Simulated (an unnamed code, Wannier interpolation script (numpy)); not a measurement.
# Sb: Hall response under strain, part 2 of 2

How sensitive is the Hall response of Sb to the lattice?

unnamed code; PBE, plane waves, spinors with spin–orbit coupling; Wannier interpolation.

So far. Step 7 (Interpolation on dense meshes): The model follows the run's bands within 0.52 eV of the Fermi energy to 33 meV r.m.s. and 87 meV at worst, inside the 50 and 400 meV that were set as limits. Step 7 (Interpolation on dense meshes): On the meshes from coarse to fine the spin Hall component z:xy at 300 K reads 510, 496 and 498 (hbar/e) S/cm. The last step changes it by under 1 %, so at the Fermi energy the sum has settled for this model.

### Step 8. Self-consistent run, the unnamed code

Level of this step: PBE plane-wave DFT on spinors with spin-orbit coupling, PAW potentials (unnamed code).

The cell is changed (axial strain -0.040, counted from the unstrained cell), and the chain is run anew.

The cell differs from the one that the last finished run ended in (a 4.607 → 4.411 Å, b 4.607 → 4.411 Å, c 4.607 → 4.411 Å, α 54.6 → 59.8°, β 54.6 → 59.8°, γ 54.6 → 59.8°).

input.yaml

```yaml
crystal:
  lattice:
    - [2.19862117, 1.26937452, 3.60768]
    - [-2.19862117, 1.26937452, 3.60768]
    - [0.0, -2.53874905, 3.60768]
  atoms:
    - { symbol: Sb, position: [0.23349, 0.23349, 0.23349] }
    - { symbol: Sb, position: [0.76651, 0.76651, 0.76651] }
kpoints:
  mp_grid: { grid: [6, 6, 6] }
  band_path:
    path:
      - [0.0, 0.0, 0.0]
      - [0.5, 0.5, 0.5]
      - [0.7507994502, 0.2492005498, 0.5]
      - [0.5000000002, -0.2492005499, 0.2492005499]
      - [0.4999999998, -3.0e-10, -1.0e-10]
      - [0.0, 0.0, 0.0]
    npoints: 15
scf:
  occupations: { method: fermi_dirac, width: 0.05 }
  n_extra_bands: 8
  max_iter: 120
hamiltonian:
  xc: pbe
magnetization:
  noncollinear: true
  spin_orbit: true
output:
  write_bands: true
  eigenvalues: true
checkpoint:
  write: ck
```

Command:

```
> dft run input.yaml --threads 4 --pin off --max-ram 9216MiB --backend cpu --events-out ev --progress --plain --runs-dir out
```

Numbers of over 12 decimals in the logs are rounded to 6 here.

The log of the run:

```text
[...]
Crystal: 2 atoms, lattice volume = 60.411 Å³
Basis set: ecut = 420 eV, 1243 PW (Γ)
Bands: 38, of which v1, the nominal top of the filled ones, is band 30 counted from 1 (29 counted from 0)
Symmetry: 12 space group operations + 12 with time reversal
[...]
k-points: 32 of 216
Projection manifold: j_resolved (fully-relativistic pseudo-atomic orbitals)
[...]
k-point 0: bands = [... 26 lower, 8.3181, 8.3181, 8.6008, 8.6008, 11.9613, 11.9613, 12.7819, 12.7819, ... 4 higher]
  k-point 1: bands = [... 26 lower, 8.4601, 8.4601, 8.8831, 8.8831, 11.5085, 11.5085, 12.1808, 12.1808, ... 4 higher]
  k-point 2: bands = [... 26 lower, 8.5036, 8.5036, 9.3460, 9.3460, 10.5350, 10.5350, 11.0335, 11.0335, ... 4 higher]
  k-point 31: bands = [... 26 lower, 8.7799, 8.7799, 9.1303, 9.1303, 9.7876, 9.7876, 10.1123, 10.1123, ... 4 higher]
[key lines of the parts left out:]
SCF converged after 8 iterations
Magnetization: |M| = 0.0000 μB,  M = (+0.0000, +0.0000, +0.0000) μB
Free energy (F): -12973.784008 eV
Fermi energy:    9.938049 eV
```

It took 6.3 s on 4 threads of Intel Xeon Platinum 8488C (Sapphire Rapids), shared host; peak memory 0.6 GiB.

Numbers from this step:

| Quantity | Value |
| --- | --- |
| Fermi energy | 9.938 eV |

The run, held to time reversal, converged; its Fermi energy lies at 9.94 eV on this program's zero.

### Step 9. The Wannier set

The Wannier step is made anew for this run.

Trial orbitals: Sb 5s and Sb 5p (16 spinor functions). The windows are counted from the Fermi energy of the run before: outer to 10.8 eV above it, frozen to 0.4 eV.

input.yaml, the sections that differ from step 8:

```yaml
kpoints:
  mp_grid: { grid: [6, 6, 6] }
checkpoint:
  read: ck
output:
  wannier:
    kmesh: [4, 4, 4]
    projections: [{ species: Sb, l: s, shell: 5 }, { species: Sb, l: p, shell: 5 }]
    seedname: w
    disentanglement:
      window: [-2.75, 20.76]
      frozen_window: [-2.75, 10.3]
      conv_tol: 1.0e-07
      mix: 1.0
    minimise: true
    conv_tol: 1.0e-05
    max_iter: 1500
    write_tb: true
# crystal, scf, hamiltonian, magnetization: as in step 8
```

The log of the run:

```text
[...]
Crystal: 2 atoms, lattice volume = 60.411 Å³
Basis set: ecut = 420 eV, 1243 PW (Γ)
Bands: 38, of which v1, the nominal top of the filled ones, is band 30 counted from 1 (29 counted from 0)
Symmetry: 12 space group operations + 12 with time reversal
[...]
k-points: 32 of 216
Projection manifold: j_resolved (fully-relativistic pseudo-atomic orbitals)
[...]
k-point 2: bands = [... 26 lower, 8.5036, 8.5036, 9.3460, 9.3460, 10.5350, 10.5350, 11.0335, 11.0335, ... 4 higher]
  k-point 31: bands = [... 26 lower, 8.7799, 8.7799, 9.1303, 9.1303, 9.7875, 9.7875, 10.1123, 10.1123, ... 4 higher]
Wannier search: line search 1 of at most 1500: gauge-dependent spread (as the search counts it) 10.9878964 Å², largest recent change 2.1e0 Å² and fall left 6.4e-3 Å² against conv_tol 1.0e-5 Å², 0 stops escaped
[key lines of the parts left out:]
SCF converged after 3 iterations
Magnetization: |M| = 0.0000 μB,  M = (+0.0000, +0.0000, +0.0000) μB
Free energy (F): -12973.784008 eV
Fermi energy:    9.938036 eV
```

Run time: 10 s. Hardware: 4 threads; peak memory 0.61 GiB; 36 s of CPU time.

This step gave:

| Quantity | Value |
| --- | --- |
| gauge-invariant spread | 23.40 Å² |
| total spread | 28.36 Å² |
| line searches of the spread | 29 |
| subspace iterations | 26 |
| mean miss of frozen states between mesh points | 0.01200 eV |

The run warns that some states missed the solver's threshold; the test on the path below shows whether that reached the model.

### Step 10. Sums over the zone

The script again builds its own model from the overlaps and sums it.

berry.in

```
seed = w
model = projections
fermi_energy = 9.93805
temperature = 300
threads = 4
electrons = 10
meshes = 28 28 28  60 60 60  88 88 88
reduce_mesh = true
outer_window = -2.75 17.78
frozen_window = -2.75 10.55
subspace_iterations = 15
spread_steps = 150
start = atomic
broadening = 0.1
bands_file = bands.tsv
path = 0 0 0  0.5 0.5 0.5  0.75079945 0.24920055 0.5  0.5 -0.24920055 0.24920055  0.5 -3e-10 -1e-10  0 0 0
check_window = 0.62
```

Command:

```
> python berry.py berry.in
```

The log of the run:

```text
Wannier interpolation of Berry-phase quantities

 bands 50, functions 16, k-points 64 (4 4 4), neighbours 8
 states in the outer window: 16 to 28; frozen: 10 to 14
 subspace: Omega_I = 25.8757 A^2 after 15 iterations; least singular value of the projections 4.73e-01; spread descent 62 steps; share on the trial orbitals 0.9987
 total spread 32.3002 A^2
   n      centre (A)                     spread (A^2)
   1    0.0000   -0.5340    2.9382     1.8112
   2    0.0000   -0.5340    2.9382     1.8112
   3    0.0000    0.5340    7.8849     1.8112
   4    0.0000    0.5340    7.8849     1.8112
   5    0.0000   -0.0618    1.8491     1.8287
   6    0.0000   -0.0618    1.8491     1.8287
[...]
sums are averaged over 24 operations of the point group (12 with time reversal)
 Fermi level of the model for 10 electrons at 300 K: 9.8897 eV (-48 meV from the typed one)

 bands on the path within 0.62 eV of the Fermi level: miss against the run's own, r.m.s. 14.6 meV, largest 47 meV (240 levels)
 model ready after 4 s

 anomalous Hall conductivity at the Fermi level (S/cm)
   mesh            T = 0: yz          zx          xy    |  T: yz          zx          xy       seconds   points summed
   28   28   28          0.0         0.0         0.0  |         0.0         0.0         0.0       3.1     21952
   60   60   60          0.0         0.0         0.0  |         0.0         0.0         0.0       3.0     22016
   88   88   88          0.0         0.0         0.0  |         0.0         0.0         0.0       9.4     65536
 mesh 28 28 28: spin Hall z:xy x:yz y:zx     843.3     576.1     586.9; orbital    -781.6    -824.2    -243.1; Nernst   0.000   0.000   0.000
 mesh 60 60 60: spin Hall z:xy x:yz y:zx     858.2     593.6     605.1; orbital    -784.9    -753.8    -239.7; Nernst   0.000   0.000   0.000
 mesh 88 88 88: spin Hall z:xy x:yz y:zx     855.9     585.5     596.8; orbital    -783.4    -776.9    -239.1; Nernst   0.000   0.000   0.000
 largest part removed by the averaging on the shifted mesh 28 28 28 (noise of model and mesh): ahc 0, shc 15, ohc 19

 at the Fermi level, T = 300 K: states below 10.000, density of states 0.240 /eV a cell
[...]
plasma energies xx yy zz (eV):    2.102    2.102    1.569
[...]
spin Hall conductivity ((hbar/e) S/cm); rows current, columns field
   x       -33.4        0.0        0.0
             0.0       33.4      585.5
             0.0     -596.8        0.0
   y         0.0       33.4     -585.5
            33.4        0.0        0.0
           596.8        0.0        0.0
   z         0.0      855.9        0.0
          -855.9        0.0        0.0
             0.0        0.0        0.0
 orbital (atom-centred) Hall conductivity ((hbar/e) S/cm); rows current, columns field
   x       208.3        0.0        0.0
             0.0     -208.3     -776.9
             0.0      239.1        0.0
   y         0.0     -208.3      776.9
          -208.3        0.0        0.0
          -239.1        0.0        0.0
   z         0.0     -783.4        0.0
           783.4        0.0        0.0
             0.0        0.0        0.0
[...]
done after 19 s
```

The job ended after 20 s (4 threads; peak memory 0.15 GiB).

Counting electrons on the dense mesh moves the Fermi energy by -48 meV from the typed one; the mesh and smearing of the self-consistent run and the miss of the model all enter. All sums of the script use the moved value.

The model follows the run's bands within 0.62 eV of the Fermi energy to 15 meV r.m.s. and 47 meV at worst, inside the 50 and 400 meV that were set as limits.

On the meshes from coarse to fine the spin Hall component z:xy at 300 K reads 843, 858 and 856 (hbar/e) S/cm. The last step changes it by under 1 %, so at the Fermi energy the sum has settled for this model.

### Step 11. Trends

```tsv
run	spin Hall conductivity ((hbar/e) S/cm)	miss along the path near the Fermi energy, r.m.s. (eV)	core-minutes
unstrained	907	0.0218	2.7
axial strain +0.040	498	0.0332	2.5
axial strain -0.040	856	0.0146	2.4
```

The runs together, line z:xy. Table of spin Hall conductivity, z:xy by shift of the Fermi energy, zero at the neutral filling; values in (hbar/e) S/cm:

```tsv
shift of the Fermi energy (eV)	unstrained	axial strain +0.040	axial strain -0.040
-1.50	354	516	200
-1.40	268	509	139
-1.35	236	499	115
-1.25	178	416	83.5
-1.20	153	357	77.2
-1.10	150	274	81.7
-1.00	154	220	98.1
-0.95	154	203	103
-0.85	156	183	106
-0.75	162	177	116
-0.70	168	176	146
-0.60	185	179	201
-0.55	200	182	227
-0.45	250	191	330
-0.35	342	206	549
-0.30	423	216	642
-0.20	626	248	757
-0.10	779	332	846
-0.05	847	406	869
0.00	907	498	856
0.05	948	602	816
0.10	942	694	758
0.20	720	839	574
0.30	437	914	385
0.35	307	903	298
0.45	133	773	149
0.55	144	471	123
0.60	174	327	152
0.70	186	237	133
0.75	172	247	105
0.85	135	269	77
0.95	103	241	71.5
1.00	87.9	219	65.3
1.10	61.1	179	43.5
1.20	38.1	146	15.6
1.25	27.2	130	2.6
1.35	8.2	103	-17.9
1.40	-0.6	90.8	-24.8
1.50	-17.6	67	-33.7
```

The three components z:xy, x:yz and y:zx, in (ħ/e) S/cm:

```tsv
run	z:xy	x:yz	y:zx
unstrained	907	537	540
axial strain +0.040	498	254	237
axial strain -0.040	856	586	597
```

### Step 12. Summary of results

```json
{
  "spin Hall conductivity z:xy, unstrained": "907 (hbar/e) S/cm",
  "spin Hall conductivity z:xy, axial strain +0.040": "498 (hbar/e) S/cm",
  "spin Hall conductivity z:xy, axial strain -0.040": "856 (hbar/e) S/cm"
}
```

In words: The component that moves most, z:xy, spans 498 to 907 (ħ/e) S/cm over the 3 runs whose values stand. Atoms moved with the cell and were not relaxed. Some of the Wannier steps also ran the program's own minimisation, which adds to their cost and isn't used in the sums. Axial strain changes the main axis by the stated share at fixed volume. Only the intrinsic part is computed; wherever there are carriers, scattering adds side-jump and skew parts of either sign.

[Logs and program files are shortened in this print: banners, set-up blocks, solver, clock and traceback lines can be left out without a mark of their own.]

[Logs are printed without paths, hosts, clocks, repeated set-up lines and the standing remarks that a program may print on its own settings, such as how far it seeks lower states.]

[Hosts, paths, dates, database ids (printed as entryN), source tags and the programs' standing remarks are cut or masked in the printed files.]

[Where a cell is said to come from a database of computed structures, the database is the Materials Project.]

[Lattice constants of own cells that a recipe calls measured were typed without a cited source.]
